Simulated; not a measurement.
# Optical response of Be2C

What colour and refractive index does Be2C have at this level of theory? The cell comes from an older database entry, whose edges can differ from later determinations, mostly by under a per cent.

Method: DFT, PBE, plane-wave PAW, default files, scalar-relativistic, independent-particle optical response without local fields.

This is a report of a sequence of runs, with most program output left out.

The database entry behind the starting cell differs from later determinations by our own check (0.1 to 0.3 % short, probably kX units), so it need not match the best structure at ambient conditions.

## 1. Set-up

The structure is cubic, space group Fm-3m (No. 225). The conventional cell has a = 4.330 Å, b = 4.330 Å, c = 4.330 Å, α = 90.00°, β = 90.00°, γ = 90.00°. C has 8 Be at 1.87 Å nearest. Be has 4 C at 1.87 Å nearest. Farther neighbours are not listed.

## 2. Ground state and bands

First the ground state: is it a metal or has it a gap?

This step: DFT, PBE, plane-wave PAW, default files, scalar-relativistic, ground state.

input.yaml

```yaml
crystal:
  lattice:
    - [0.0, 2.165, 2.165]
    - [2.165, 0.0, 2.165]
    - [2.165, 2.165, 0.0]
  atoms:
    - { symbol: C, position: [0.0, 0.0, 0.0] }
    - { symbol: Be, position: [0.75, 0.75, 0.75] }
    - { symbol: Be, position: [0.25, 0.25, 0.25] }
kpoints:
  mp_grid: { grid: [9, 9, 9] }
  band_path:
    path:
      - [[0.0, 0.0, 0.0], [0.5, 0.0, 0.5], [0.5, 0.25, 0.75], [0.375, 0.375, 0.75], [0.0, 0.0, 0.0], [0.5, 0.5, 0.5], [0.625, 0.25, 0.625], [0.5, 0.25, 0.75], [0.5, 0.5, 0.5], [0.375, 0.375, 0.75]]
      - [[0.625, 0.25, 0.625], [0.5, 0.0, 0.5]]
    npoints: 6
scf:
  occupations: { method: fermi_dirac, width: 0.05 }
  n_extra_bands: 7
hamiltonian:
  xc: pbe
  pseudopotentials: { kind: paw }
output:
  forces: true
  stress: true
  populations: true
  write_bands: true
  write_density: true
  write_potential: true
  elf: true
  volumetric_format: npy
```

Started as:

```bash
dft run input.yaml --threads 4 --pin off --max-ram 8192MiB --backend cpu --events-out ev --progress --plain --runs-dir out
```

Elapsed: 0.6 s, on 4 threads of Arm Neoverse V2, shared host; peak memory 0.26 GiB; 1.3 s of CPU time.

Read-outs, printed or worked out from the files:

```
free energy                  : -437.1721 eV
Fermi energy                 : 10.22 eV
gap by band count            : 1.314 eV
electrons                    : 8
symmetry operations          : 48
pressure                     : -0.2218 GPa
volume                       : 20.30 Å³
gap on the path              : 1.170 eV
least direct gap on the path : 4.135 eV
```

There is a gap, 1.17 eV on the path, so no carriers' term is needed. The cell is left with a pressure of -0.2 GPa, as it stands unrelaxed at this level.

Electronic bands along the path, in eV, zero at the Fermi level; v1 is the highest filled band, c1 the lowest empty one:

```tsv
point	v4	v3	v2	v1	c1	c2	c3	c4
Γ	-15.67	-0.64	-0.64	-0.64	3.50	3.50	3.50	6.10
halfway	-14.38	-3.79	-3.75	-3.75	3.49	4.26	7.83	7.83
X	-12.06	-7.41	-5.36	-5.36	0.53	5.09	12.61	12.61
halfway	-11.91	-7.17	-6.20	-5.76	2.31	6.15	10.54	12.49
W	-11.73	-6.89	-6.54	-6.54	5.08	7.49	8.88	8.88
halfway	-11.83	-7.30	-6.83	-5.38	3.74	7.82	8.87	10.54
K	-11.90	-7.48	-6.92	-4.62	2.67	7.65	10.91	10.94
halfway	-14.22	-5.69	-4.24	-1.73	5.25	5.62	7.08	7.58
Γ	-15.67	-0.64	-0.64	-0.64	3.50	3.50	3.50	6.10
halfway	-14.69	-5.46	-1.80	-1.80	4.85	4.85	5.53	7.98
L	-12.81	-9.36	-2.47	-2.47	4.38	4.38	6.36	9.18
halfway	-12.46	-8.84	-4.50	-3.47	3.86	6.64	8.06	9.95
U	-11.90	-7.48	-6.92	-4.62	2.67	7.65	10.91	10.94
halfway	-11.83	-7.30	-6.83	-5.38	3.74	7.82	8.87	10.54
W	-11.73	-6.89	-6.54	-6.54	5.08	7.49	8.88	8.88
halfway	-12.35	-8.67	-4.75	-4.02	4.52	5.95	9.13	9.99
L	-12.81	-9.36	-2.47	-2.47	4.38	4.38	6.36	9.18
halfway	-12.46	-8.84	-4.50	-3.47	3.86	6.64	8.06	9.95
K	-11.90	-7.48	-6.92	-4.62	2.67	7.65	10.91	10.94
jump to U	-11.90	-7.48	-6.92	-4.62	2.67	7.65	10.91	10.94
halfway	-11.98	-7.29	-6.19	-5.17	1.38	5.68	12.09	12.12
X	-12.06	-7.41	-5.36	-5.36	0.53	5.09	12.61	12.61
```

ELF in the ac plane of a cell with a along [110], b along [-110] and c along [001] of the cube at fractional y = 0.000, with atoms of C and Be within 0.2 Å of it. It is the smooth field of the valence electrons, not physical close to the nuclei.

Ten even steps from '_' (0.00) to '@' (0.80), each cell a mean:
```
==%%@@##==##@@##==**@@@@++++@@@@++
@@@@@@==..==@@@@%%@@@@##::::##@@@@
%%%%++..__..**%%%%%%##--____--##%%
==--::______::======--..____..--==
......::::::..........::::::::....
____::--==--::______..--====--..__
__..::------::..____..::----::..__
::::..........::::::::........::::
**++--______--++****++..____..++**
@@@@##::__::##@@@@@@%%++____++@@@@
##@@@@**--**@@@@##%%@@%%--==%%@@%%
..##@@##++##@@##..==@@@@++**@@@@--
```

Valence density in the ac plane of a cell with a along [110], b along [-110] and c along [001] of the cube at fractional y = 0.000, with atoms of C and Be within 0.2 Å of it. It is the smooth field of the valence electrons, not physical close to the nuclei.

Ten even steps from '0' (0.1 e/Å³) to '9' (1.8 e/Å³), each cell a mean:
```
97311137985211259
54210124553211235
22100012221100112
00000000000000000
00001000000011000
00001000000011000
00001000000011000
00000000000000000
11100011111000011
33210123332100123
85311136874211247
98411148996211269
```

## 3. Spectrum

With the density converged, the vertical transitions are summed over the zone.

This step: DFT, PBE, plane-wave PAW, default files, scalar-relativistic, independent-particle optical response without local fields.

input.yaml, the sections that differ from step 2:

```yaml
kpoints:
  mp_grid: { grid: [9, 9, 9] }
scf:
  occupations: { method: fixed }
output:
  optics:
    e_range: [0, 20]
    de: 0.05
    sigma: 0.15
    nscf_kmesh: { grid: [10, 10, 10] }
    bands: { spectra_wanted_up_to: 20 }
# crystal, hamiltonian: as in step 2
```

The job ended after 2.5 s (4 threads; peak memory 0.39 GiB; 7.3 s of CPU time).

Numbers from this step:

| Quantity | Value |
| --- | --- |
| electronic dielectric constant ε∞, mean over x, y and z (by symmetry where fewer were run) | 7.246 |
| absorption onset, first axis (α over 10⁴ cm⁻¹, or the direct gap if that lies higher) | 4.135 eV |
| main peak of Im epsilon, first axis | 7.374 eV |
| least direct gap on the mesh | 4.135 eV |
| bands summed | 16 |
| spectra valid up to | 26.29 eV |
| program's estimate of the k-sum error in Im epsilon | 0.11 % |
| electrons in the f-sum | 7.170 |

The Im ε, any direction by photon energy; read off at these points:

```tsv
photon energy (eV)	Im ε, any direction
3.50	0
4.00	0.0737
4.50	2.01
5.00	2.85
5.50	3.51
6.00	5.58
6.50	9.97
7.00	23.2
7.35	34.2
7.50	30.4
8.00	14.9
8.50	10.7
9.00	8.76
9.50	6.87
10.00	5.74
10.50	5.27
11.00	4.31
11.50	3.50
12.00	2.85
12.50	2.38
13.00	2.04
13.50	1.65
14.00	1.41
14.50	1.24
15.00	1.09
15.50	0.952
16.00	0.784
16.50	0.697
17.00	0.633
17.50	0.553
18.00	0.482
18.50	0.455
19.00	0.360
19.50	0.329
20.00	0.304
```

Table of Re ε, any direction by photon energy:

```tsv
photon energy (eV)	Re ε, any direction
0.0	7.25
0.5	7.27
1.0	7.36
1.5	7.52
2.0	7.75
2.5	8.08
3.0	8.56
3.5	9.28
4.0	10.7
4.5	11.7
5.0	12.0
5.5	13.2
6.0	16.1
6.5	18.8
7.0	18.3
7.5	-5.22
8.0	-6.94
8.5	-5.79
9.0	-5.32
9.5	-4.85
10.0	-4.20
10.5	-3.92
11.0	-3.92
11.5	-3.78
12.0	-3.35
12.5	-2.97
13.0	-2.71
13.5	-2.42
14.0	-2.12
14.5	-1.85
15.0	-1.65
15.5	-1.51
16.0	-1.31
16.5	-1.12
17.0	-0.984
17.5	-0.856
18.0	-0.717
18.5	-0.613
19.0	-0.532
19.5	-0.384
20.0	-0.288
```

Refractive index n and extinction k against photon energy:

```tsv
photon energy (eV)	n	k
0	2.69	0
1	2.71	0
2	2.78	0
3	2.93	0
4	3.27	0.0113
5	3.49	0.408
6	4.07	0.686
7	4.89	2.37
8	2.18	3.42
9	1.57	2.79
10	1.21	2.38
11	0.977	2.21
12	0.723	1.97
13	0.584	1.75
14	0.461	1.53
15	0.406	1.35
16	0.329	1.19
17	0.305	1.04
18	0.271	0.889
19	0.235	0.766
20	0.256	0.595
```

Values under 1 per cm are given as 1. Absorption coefficient, any direction against photon energy:

```tsv
photon energy (eV)	absorption coefficient, any direction (1/cm)
0.00	1
1.00	1
2.00	1
3.00	1
4.00	4565
5.00	2.1e5
6.00	4.2e5
7.00	1.7e6
8.00	2.8e6
9.00	2.5e6
10.00	2.4e6
11.00	2.5e6
12.00	2.4e6
13.00	2.3e6
14.00	2.2e6
15.00	2.0e6
16.00	1.9e6
17.00	1.8e6
18.00	1.6e6
19.00	1.5e6
20.00	1.2e6
```

Table of loss function −Im 1/ε at q → 0, any direction by energy loss; read off at these points:

```tsv
energy loss (eV)	loss function −Im 1/ε at q → 0, any direction
3.5	0
4.0	6.4e-4
4.5	0.0142
5.0	0.0186
5.5	0.0189
6.0	0.0192
6.5	0.0220
7.0	0.0266
7.5	0.0320
8.0	0.0552
8.5	0.0721
9.0	0.0834
9.5	0.0971
10.0	0.113
10.5	0.122
11.0	0.127
11.5	0.132
12.0	0.147
12.5	0.165
13.0	0.177
13.5	0.192
14.0	0.218
14.5	0.250
15.0	0.279
15.5	0.299
16.0	0.336
16.5	0.402
17.0	0.462
17.5	0.532
18.0	0.646
18.5	0.780
19.0	0.872
19.5	1.29
20.0	1.73
```

From ε follow the optical constants at some laser and lamp lines:

```tsv
wavelength (nm)	n	k	R (%)	1/α
1550	2.71	0.000	21.2	over 1 mm
800	2.75	0.000	21.7	over 1 mm
633	2.78	0.000	22.2	over 1 mm
450	2.88	0.000	23.5	over 1 mm
405	2.94	0.000	24.2	over 1 mm
248	3.49	0.408	31.4	48 nm
193	4.39	1.034	41.7	15 nm
```

Rows near the edge hang on the gap, which this functional as a rule makes too small, and phonon-assisted absorption is left out.

Through 1 µm of it, D65 light comes out colourless, dimmed by reflection (x = 0.315, y = 0.331; 63 % transmitted).

The f-sum over the summed bands holds 7.2 of the cell's 8 electrons outside the frozen cores. Up to 20 eV the strength has a mean oscillator energy of 8.3 eV, close to the main peak.

## 4. Static response with local fields

A static field by perturbation theory: the induced potential is included, and the Born charges come with it.

This step: DFT, PBE, plane-wave PAW, default files, scalar-relativistic, static field response by perturbation theory with local fields.

input.yaml, the sections that differ from step 3:

```yaml
dielectric: {}
# crystal, kpoints, scf, hamiltonian: as in step 3
# output: removed
```

Wall time 7.1 s (4 threads); peak memory 0.37 GiB.

This step gave:

- electronic dielectric constant ε∞, mean over x, y and z (by symmetry where fewer were run): 6.981

ε∞ with local fields:

```
6.98 0.00 0.00
0.00 6.98 0.00
0.00 0.00 6.98
```

Diagonal elements. Born, by row:

```tsv
atom	Z*xx (e)	Z*yy (e)	Z*zz (e)
C1	-3.082	-3.082	-3.082
Be2	1.541	1.541	1.541
Be3	1.541	1.541	1.541
```

Mean Born charges are C -3.08 and Be +1.54, against formal valences of -4 and +2. They fall short of the ionic values, as in covalent bonds.

## 5. Results

- gap on the path: 1.17 eV
- least direct gap on the path: 4.14 eV
- electronic dielectric constant ε∞, mean over x, y and z (by symmetry where fewer were run) (independent particles): 7.25
- absorption onset, first axis (α over 10⁴ cm⁻¹, or the direct gap if that lies higher): 4.14 eV
- main peak of Im epsilon, first axis: 7.37 eV
- electronic dielectric constant ε∞, mean over x, y and z (by symmetry where fewer were run) (static response with local fields): 6.98

In words: At this level (PBE, independent particles) Be2C has ε∞ = 7.25 (6.98 with local fields) and n = 2.71 at 1550 nm; absorption sets in near 4.1 eV, and Im ε peaks at 7.4 eV. The gap is indirect (1.17 eV), so absorption without phonons can begin only at the direct gap of 4.14 eV. Lines 0.15 eV wide carry a tail of absorption under the direct gap, past the threshold already at 4.05 eV. Absorption passes 10⁴ cm⁻¹ from the direct gap on, 4.14 eV, in the ultraviolet, so the visible is passed, but for phonon-assisted absorption over the indirect gap, which is left out. The f-sum over the summed bands holds 7.2 of the cell's 8 electrons outside the frozen cores. Up to 20 eV the strength has a mean oscillator energy of 8.3 eV, close to the main peak. Through 1 µm of it, D65 light comes out colourless, dimmed by reflection (x = 0.315, y = 0.331; 63 % transmitted). With local fields and the functional's kernel the static response is 6.98 against 7.25 for independent particles (-4 %). In the base spectrum excitons and phonon-assisted transitions are missing, and so are local fields; PBE gaps are as a rule too small, which pulls the onset down and ε∞ up. In the base run ε includes the program's bounded estimate of what the bands above those summed add.

[Logs are printed without paths, hosts, clocks, repeated set-up lines and the standing remarks that a program may print on its own settings, such as how far it seeks lower states.]

[Hosts, paths, dates, database ids (printed as entryN), source tags and the programs' standing remarks are cut or masked in the printed files.]
